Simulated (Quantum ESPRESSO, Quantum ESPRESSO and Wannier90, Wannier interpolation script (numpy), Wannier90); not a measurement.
# FePt: anisotropy of the anomalous Hall effect

The moments of FePt are set along different axes. Does the Hall vector follow them, and does its size change?

Main program and level: Quantum ESPRESSO and Wannier90; PBE, plane waves, spinors with spin–orbit coupling; Wannier interpolation.

**What experiment says.** Anomalous Hall conductivity: 1267 S/cm in size; the part that does not scale with the conductivity (intrinsic and side jump) in epitaxial L1₀ films, from K. M. Seemann et al., arXiv:0811.1258 (2008).

## (1) The starting structure

Symmetry: P4/mmm, No. 123, tetragonal system. Conventional cell: a = 2.724 Å, b = 2.724 Å, c = 3.720 Å, α = 90.00°, β = 90.00°, γ = 90.00°. Nearest to Fe lie 8 Pt at 2.68 Å and 4 Fe at 2.72 Å. Nearest to Pt lie 8 Fe at 2.68 Å and 4 Pt at 2.72 Å. Farther neighbours are not listed.

Structure file:

```cif
data_structure
_symmetry_space_group_name_H-M 'P4/mmm'
_symmetry_Int_Tables_number 123
_cell_length_a 2.7235
_cell_length_b 2.7235
_cell_length_c 3.7200
_cell_angle_alpha 90.000
_cell_angle_beta 90.000
_cell_angle_gamma 90.000
_cell_volume 27.59
loop_
_atom_site_label
_atom_site_type_symbol
_atom_site_symmetry_multiplicity
_atom_site_Wyckoff_symbol
_atom_site_fract_x
_atom_site_fract_y
_atom_site_fract_z
_atom_site_occupancy
Fe1 Fe 1 a 0.00000 0.00000 0.00000 1
Pt1 Pt 1 d 0.50000 0.50000 0.50000 1
```

The cell is taken from the Crystallography Open Database. 

## (2) The state with spin–orbit coupling, Quantum ESPRESSO

Anomalous and spin Hall currents need spin–orbit coupling here, so the states are spinors from the start. The run fixes the density and the energy scale for the windows of the Wannier step. With the coupling on, the direction of the moments lowers the symmetry and decides which components may be finite.

Starting order: parallel moments, majority spin along (0.00, 0.00, 1.00).

Input file scf.in:

```
&control
  calculation = 'scf', prefix = 'w', outdir = './tmp', pseudo_dir = './pseudo'
/
&system
  ibrav = 0, nat = 2, ntyp = 2
  ecutwfc = 77
  occupations = 'smearing', smearing = 'fd', degauss = 0.003675
  nbnd = 55
  noncolin = .true., lspinorb = .true.
  starting_magnetization(1) = 0.262, angle1(1) = 0.0000, angle2(1) = 0.0000
/
&electrons
  conv_thr = 1e-09, mixing_beta = 0.4, mixing_mode = 'plain', electron_maxstep = 100
/
CELL_PARAMETERS angstrom
 2.72350000 0.00000000 0.00000000
 0.00000000 2.72350000 0.00000000
 0.00000000 0.00000000 3.72000000
ATOMIC_SPECIES
 Fe 1.0 Fe.upf
 Pt 1.0 Pt.upf
ATOMIC_POSITIONS crystal
 Fe 0.00000000 0.00000000 0.00000000
 Pt 0.50000000 0.50000000 0.50000000
K_POINTS automatic
 8 8 6 0 0 0
```

Launch:

```sh
OMP_NUM_THREADS=1 mpirun -n 4 pw.x -nk 4 -in scf.in > scf.out
```

Output:

```text
[excerpt: banner, timings and solver notes left out]
Program PWSCF v.7.5 starts
     bravais-lattice index     =            0
     lattice parameter (alat)  =       5.1467  a.u.
     unit-cell volume          =     186.2063 (a.u.)^3
     number of atoms/cell      =            2
     number of atomic types    =            2
     number of electrons       =        34.00
     number of Kohn-Sham states=           55
[...]
Called by *egterg:
     Called by h_psi:
                                        0.00s GPU  (     675 calls)
     General routines
     Parallel routines
=------------------------------------------------------------------------------=
   JOB DONE.
=------------------------------------------------------------------------------=
=------------------------------------------------------------------------------=
   JOB DONE.
=------------------------------------------------------------------------------=
[key lines of the parts left out:]
total magnetization       =     0.00     0.00     3.36 Bohr mag/cell
!    total energy              =    -512.30973995 Ry
the Fermi energy is    20.6895 ev
convergence has been achieved in  12 iterations
```

Run time: 69 s. Hardware: 4 MPI ranks of Arm Neoverse V1, shared host.

Numbers from this step:

| Property | Result |
| --- | --- |
| Fermi energy | 20.69 eV |
| magnetization | 0, 0, 3.36 μB |
| absolute magnetization | 3.54 μB |

The run ends ferromagnetic, in the typed pattern.

## (3) Non-self-consistent run

This interface needs every point of a uniform mesh, without symmetry, and many empty states for the outer window.

Input file nscf.in:

```
&control
  calculation = 'nscf', prefix = 'w', outdir = './tmp', pseudo_dir = './pseudo', verbosity = 'low'
/
&system
  ibrav = 0, nat = 2, ntyp = 2
  ecutwfc = 77
  occupations = 'smearing', smearing = 'fd', degauss = 0.003675
  nbnd = 90
  noncolin = .true., lspinorb = .true.
  starting_magnetization(1) = 0.262, angle1(1) = 0.0000, angle2(1) = 0.0000
  nosym = .true., noinv = .true.
/
&electrons
  conv_thr = 1e-09, mixing_beta = 0.4, mixing_mode = 'plain', electron_maxstep = 100, diago_full_acc = .true.
/
CELL_PARAMETERS angstrom
 2.72350000 0.00000000 0.00000000
 0.00000000 2.72350000 0.00000000
 0.00000000 0.00000000 3.72000000
ATOMIC_SPECIES
 Fe 1.0 Fe.upf
 Pt 1.0 Pt.upf
ATOMIC_POSITIONS crystal
 Fe 0.00000000 0.00000000 0.00000000
 Pt 0.50000000 0.50000000 0.50000000
K_POINTS crystal
100
 0.0000000000 0.0000000000 0.0000000000 0.01000000
 0.0000000000 0.0000000000 0.2500000000 0.01000000
 0.0000000000 0.0000000000 0.5000000000 0.01000000
 ... (the rest of the uniform mesh)
```

Launch:

```sh
OMP_NUM_THREADS=1 mpirun -n 4 pw.x -nk 4 -in nscf.in > nscf.out
```

Output:

```text
[excerpt: banner, timings and solver notes left out]
[banner, memory and clock lines left out]
     bravais-lattice index     =            0
     lattice parameter (alat)  =       5.1467  a.u.
     unit-cell volume          =     186.2063 (a.u.)^3
     number of atoms/cell      =            2
     number of atomic types    =            2
     number of electrons       =        34.00
     number of Kohn-Sham states=           90
     kinetic-energy cutoff     =      77.0000  Ry
     charge density cutoff     =     308.0000  Ry
[...]
new r_m :   0.4055 (alat units)  2.0870 (a.u.) for type    2
     The potential is recalculated from file :
     ./tmp/w.save/charge-density
     Starting wfcs are   40 randomized atomic wfcs +   50 random wfcs
     Band Structure Calculation
     End of band structure calculation
     Number of k-points >= 100: set verbosity='high' to print the bands.
     the Fermi energy is    20.7068 ev
     (compare with:    20.6895 eV, computed in scf)
     XML data file, pseudopotentials, collected wavefunctions
                                        0.00s GPU  (     868 calls)
                                        0.00s GPU  (     868 calls)
```

Wall time 2.4 min (4 MPI ranks); 9.5 min of CPU time.

## (4) The interface to Wannier90

Overlaps between neighbouring points give spreads and the position operator; the spin matrices serve the spin current.

Input file pw2wan.in:

```
&inputpp
  outdir = './tmp', prefix = 'w', seedname = 'w'
  write_mmn = .true., write_amn = .true., write_spn = .true., spn_formatted = .true.
/
```

Launch:

```sh
OMP_NUM_THREADS=1 mpirun -n 4 pw2wannier90.x -in pw2wan.in > pw2wannier90.out
```

Output:

```text
[excerpt: banner, timings and solver notes left out]
[banner, memory and clock lines left out]
     Reading nscf_save data
     ./tmp/w.save/
     IMPORTANT: XC functional enforced from input :
     Exchange-correlation= PBE
                           (   1   4   3   4   0   0   0)
     Any further DFT definition will be discarded
     Please, verify this is what you really want
     Reading collected, re-writing distributed wavefunctions
      Spin CASE ( non-collinear )
  Wannier mode is: standalone
  -----------------
  *** Reading nnkp
  -----------------
[...]
0.000000    0.000000    0.000000  1  1  1    1.000000
[... cut ...]
  *** Compute  A projections
  Number of local k points =      100
  AMN calculated
  ---------------
  *** Compute  M
  ---------------
  Number of local k points =      100
  MMN calculated
  ------------------
  *** Compute  Spin
  ------------------
  Number of local k points =      100
  SPIN calculated
  *** Orbital terms are not computed
  *** SHC terms are not computed
  ----------------
  *** Write bands
  ----------------
  *** Plot info is not printed
  *** Parity info is not printed
  ------------
  *** Stop pp
  ------------
     Internal routines:
     Internal routines:
```

Run time: 33 s. Hardware: 4 MPI ranks; 2.2 min of CPU time.

## (5) Wannier90

The subspace is chosen for smoothness across the zone with the frozen states kept; with no localisation steps the functions are the projections of the trial orbitals on that subspace.

Input file w.win:

```
num_wann = 36
num_bands = 74
exclude_bands = 1-16
dis_win_max = 65.37
dis_froz_max = 23.69
dis_num_iter = 100
dis_conv_tol = 1e-7
dis_mix_ratio = 0.8
num_iter = 0
conv_tol = 1e-6
conv_window = 4
num_print_cycles = 50
guiding_centres = true
spinors = true
spn_formatted = true
write_u_matrices = true
begin projections
f=0.000000,0.000000,0.000000:s;p;d
f=0.500000,0.500000,0.500000:s;p;d
end projections
begin unit_cell_cart
ang
 2.72350000 0.00000000 0.00000000
 0.00000000 2.72350000 0.00000000
 0.00000000 0.00000000 3.72000000
end unit_cell_cart
begin atoms_frac
Fe 0.00000000 0.00000000 0.00000000
Pt 0.50000000 0.50000000 0.50000000
end atoms_frac
mp_grid = 5 5 4
begin kpoints
 0.0000000000 0.0000000000 0.0000000000
 0.0000000000 0.0000000000 0.2500000000
 0.0000000000 0.0000000000 0.5000000000
 ... (the rest of the uniform mesh)
end kpoints
```

Launch:

```sh
OMP_NUM_THREADS=1 mpirun -n 4 wannier90.x w > wannier90.out
```

Output:

```text
[excerpt: banners, tables of k-points and intermediate centres left out]
                                    SYSTEM
                                    ------
                              Lattice Vectors (Ang)
                    a_1     2.723500   0.000000   0.000000
                    a_2     0.000000   2.723500   0.000000
                    a_3     0.000000   0.000000   3.720000
                   Unit Cell Volume:      27.59292  (Ang^3)
                        Reciprocal-Space Vectors (Ang^-1)
                    b_1     2.307026   0.000000   0.000000
[...]
 All done: wannier90 exiting
```

Read from the output:

* gauge-invariant spread: 24.16 Å²
* diagonal spread: 4.97e-4 Å²
* off-diagonal spread: 18.69 Å²
* total spread: 42.85 Å²

Interpolated by postw90 (geninterp) along a path through the zone, the model misses the run's bands near the Fermi energy by 18 meV r.m.s. (131 meV at most).

## (6) Interpolation on dense meshes

Now the model is summed over the zone. Several meshes show the convergence; the finer ones use the symmetry of the state to skip equivalent points.

A script takes Wannier90's subspace and gauge as they are, with no iterations of its own, and reads the exact spin matrices. Pairs of states closer than 0.02 eV are damped in the spin and orbital sums (the key broadening serves the optics alone). Meshes are rounded to multiples of the Wannier mesh, and the results are averaged over the point group, which imposes its zeros and equalities. The key l_leaves_out drops the listed p shells from the orbital operator. Vectors are given as (σ_yz, σ_zx, σ_xy). The axis is that of the majority spin, which the programs print as a positive magnetization (up less down electrons); the magnetic moment of electrons points against their spin, so papers that count along it give the other sign.

Input file berry.in:

```
seed = w
model = wannier90
reduce_mesh = true
fermi_energy = 20.68950
temperature = 300
threads = 4
electrons = 18
moments = 0.000 -0.000 3.030  0.000 -0.000 0.396
meshes = 35 35 28  75 75 60  110 110 88
outer_window = 10.87 65.37
frozen_window = 10.87 23.69
l_leaves_out = 2 5  # p shells of the metals
broadening = 0.2
plane = -0.5 -0.5 -0.0  1 0 0  0 1 0
plane_points = 61
node_window = 0.2
node_mesh = 14
```

Launch:

```sh
python berry.py berry.in
```

Output:

```text
Wannier interpolation of Berry-phase quantities

 bands 74, functions 36, k-points 100 (5 5 4), neighbours 6
 states in the outer window: 66 to 72; frozen: 20 to 24
 subspace: Omega_I = 24.1570 A^2 [...]; least singular value of the projections 1.56e-01; [...]; share on the trial orbitals 0.9885
 total spread 42.8497 A^2
   n      centre (A)                     spread (A^2)
   1    0.0000    0.0000    0.0000     1.5739
   2    0.0000    0.0000    0.0000     1.6370
   3    0.0000    0.0000    0.0000     1.6276
   4    0.0000    0.0000    0.0000     1.7115
   5    0.0000    0.0000    0.0000     1.5980
   6    0.0000    0.0000    0.0000     1.6614
[...]
sums are averaged over 16 operations of the point group (8 with time reversal)
 Fermi level of the model for 18 electrons at 300 K: 20.7544 eV (+65 meV from the typed one)
 model ready after 14 s

 anomalous Hall conductivity at the Fermi level (S/cm)
   mesh            T = 0: yz          zx          xy    |  T: yz          zx          xy       seconds   points summed
   35   35   28          0.0         0.0      -847.5  |         0.0         0.0      -818.4      24.7     34300
   75   75   60          0.0         0.0      -801.8  |         0.0         0.0      -818.6      20.5     28800
  110  110   88          0.0         0.0      -816.7  |         0.0         0.0      -825.2      67.1     93600
 mesh 35 35 28: spin Hall z:xy x:yz y:zx     352.0     871.6     295.0; orbital    1850.2    1210.6    1268.7; Nernst   0.000   0.000  -0.542
 mesh 75 75 60: spin Hall z:xy x:yz y:zx     348.0     923.7     286.4; orbital    1838.4    1233.7    1269.9; Nernst   0.000   0.000  -0.291
 mesh 110 110 88: spin Hall z:xy x:yz y:zx     343.4     938.5     287.6; orbital    1839.9    1238.1    1271.6; Nernst   0.000   0.000  -0.547
 largest part removed by the averaging on the shifted mesh 35 35 28 (noise of model and mesh): ahc 2, shc 111, ohc 33

 at the Fermi level, T = 300 K: states below 18.000, density of states 1.340 /eV a cell
 anomalous Nernst conductivity yz zx xy (A/(m K)):     0.000     0.000    -0.547
 plasma energies xx yy zz (eV):    6.473    6.473    5.538
 spin moment of the model (muB):    0.000    0.000    3.330
 orbital moment about the atoms (muB):   0.0000   0.0000   0.1444
 spin Hall conductivity ((hbar/e) S/cm); rows current, columns field
   x         0.0        0.0        0.0
             0.0        0.0      938.5
             0.0     -287.6        0.0
   y         0.0        0.0     -938.5
             0.0        0.0        0.0
           287.6        0.0        0.0
   z         0.0      343.4        0.0
          -343.4        0.0        0.0
             0.0        0.0        0.0
 orbital (atom-centred) Hall conductivity ((hbar/e) S/cm); rows current, columns field
   x         0.0        0.0        0.0
             0.0        0.0     1238.1
             0.0    -1271.6        0.0
   y         0.0        0.0    -1238.1
             0.0        0.0        0.0
          1271.6        0.0        0.0
   z         0.0     1839.9        0.0
         -1839.9        0.0        0.0
             0.0        0.0        0.0
[...]
curvature map on 61 x 61 points: largest |Omega| x y z (A^2)        0.0        0.0       20.4

 touching points of neighbouring bands within 0.2 eV: 9 found (4 s; the search isn't exhaustive)
    k (fractional)              lower band  E-EF (eV)  Chern number
  -0.2568  -0.2568  -0.1262       18       0.168 line or unresolved
   0.2568   0.2568   0.1262       18       0.168 line or unresolved
   0.2568   0.2568  -0.1262       18       0.168 line or unresolved
   0.2568  -0.2568   0.1262       18       0.168 line or unresolved
  -0.2568   0.2568   0.1262       18       0.168 line or unresolved
  -0.2568   0.2568  -0.1262       18       0.168 line or unresolved
   0.2568  -0.2568  -0.1262       18       0.168 line or unresolved
  -0.2568  -0.2568   0.1262       18       0.168 line or unresolved
   0.0000   0.0000  -0.2042       19       0.077       +1

 done after 138 s
```

Run time: 2.3 min. Hardware: 4 threads; peak memory 0.46 GiB; 8.5 min of CPU time.

Counting electrons on the dense mesh moves the Fermi energy by +65 meV from the typed one; the mesh and smearing of the self-consistent run and the miss of the model all enter. All sums of the script use the moved value.

The model follows the run's bands within 1.5 eV of the Fermi energy to 18 meV r.m.s. and 131 meV at worst, inside the 50 and 400 meV that were set as limits.

On the meshes from coarse to fine the Hall conductivity along the spin axis at 300 K reads -818, -819 and -825 S/cm. The last step changes it by under 1 %, so at the Fermi energy the sum has settled for this model.

On the meshes from coarse to fine the spin Hall component z:xy at 300 K reads 352, 348 and 343 (hbar/e) S/cm. The last step changes it by about 1 %, so at the Fermi energy the sum has settled for this model.

T = 300 K, mesh [110, 110, 88]. Anomalous Hall conductivity, xy against shift of the Fermi energy, zero at the neutral filling:

shift of the Fermi energy (eV), anomalous Hall conductivity, xy (S/cm) and a bar from the least value:
```
    -1.50      -1232 ########
    -1.40      -1398 ######
    -1.30      -1646 ####
    -1.20      -1445 ######
    -1.10      -1394 #######
    -1.00      -1581 #####
    -0.90      -1554 #####
    -0.80      -2041 
    -0.65      -2086 
    -0.55      -1985 #
    -0.45      -1419 ######
    -0.35      -1186 ########
    -0.25      -1103 #########
    -0.15       -984 ##########
    -0.05       -867 ###########
     0.00       -825 ############
     0.05       -792 ############
     0.15       -717 #############
     0.25       -618 ##############
     0.35       -480 ###############
     0.45        -87 ###################
     0.55        258 ######################
     0.65        -65 ###################
     0.80        -72 ###################
     0.90       -283 #################
     1.00        266 ######################
     1.10        798 ###########################
     1.20       1108 ##############################
     1.30       1101 ##############################
     1.40       1086 ##############################
     1.50        824 ###########################
```

T = 300 K, mesh [110, 110, 88]. The spin Hall conductivity, z:xy by shift of the Fermi energy, zero at the neutral filling:

shift of the Fermi energy (eV), spin Hall conductivity, z:xy ((hbar/e) S/cm) and a bar from the least value:
```
    -1.50        485 #######
    -1.35        972 ##############################
    -1.20        739 ###################
    -1.05        541 ##########
    -0.95        460 ######
    -0.80        472 #######
    -0.65        863 #########################
    -0.50        888 ##########################
    -0.35        571 ###########
    -0.20        429 #####
    -0.05        355 #
     0.00        343 #
     0.05        335 
     0.20        325 
     0.35        337 #
     0.50        387 ###
     0.65        396 ###
     0.80        443 #####
     0.95        574 ############
     1.05        630 ##############
     1.20        642 ###############
     1.35        689 #################
     1.50        691 #################
```

## (7) Self-consistent run, Quantum ESPRESSO

The moments are set along another axis, and the chain is run anew.

Starting order: parallel moments, majority spin along (1.00, 0.00, 0.00).

Edit scf.in of step 2 so:

```diff
@@ -9,3 +9,3 @@
   noncolin = .true., lspinorb = .true.
-  starting_magnetization(1) = 0.262, angle1(1) = 0.0000, angle2(1) = 0.0000
+  starting_magnetization(1) = 0.262, angle1(1) = 90.0000, angle2(1) = 0.0000
 /
```

Launch:

```sh
OMP_NUM_THREADS=1 mpirun -n 4 pw.x -nk 4 -in scf.in > scf.out
```

Output:

```text
[excerpt: banner, timings and solver notes left out]
[banner, memory and clock lines left out]
     bravais-lattice index     =            0
     lattice parameter (alat)  =       5.1467  a.u.
     unit-cell volume          =     186.2063 (a.u.)^3
     number of atoms/cell      =            2
     number of atomic types    =            2
     number of electrons       =        34.00
[...]
xc contribution           =     -83.31278716 Ry
     ewald contribution        =    -368.97601571 Ry
     total magnetization       =     3.36    -0.00     0.00 Bohr mag/cell
     absolute magnetization    =     3.54 Bohr mag/cell
     convergence has been achieved in  13 iterations
     XML data file, charge density, pseudopotentials, collected wavefunctions
                                        0.00s GPU  (    1233 calls)
                                        0.00s GPU  (    1233 calls)
[key lines of the parts left out:]
!    total energy              =    -512.30953477 Ry
the Fermi energy is    20.6946 ev
```

Elapsed: 2 min, on 4 MPI ranks; 8.1 min of CPU time.

Read from the output:

```yaml
fermi_energy: 20.69 eV
magnetization: 3.36, 0, 0 μB
absolute_magnetization: 3.54 μB
```

The run ends ferromagnetic, in the typed pattern.

(Part 1 of 2 ends here.)

[Logs and program files are shortened in this print: banners, set-up blocks, solver, clock and traceback lines can be left out without a mark of their own.]

[Logs are printed without paths, hosts, clocks, repeated set-up lines and the standing remarks that a program may print on its own settings, such as how far it seeks lower states.]

[Hosts, paths, dates, database ids (printed as entryN), source tags and the programs' standing remarks are cut or masked in the printed files.]

[Where a cell is said to come from a database of computed structures, the database is the Materials Project.]

[Lattice constants of own cells that a recipe calls measured were typed without a cited source.]
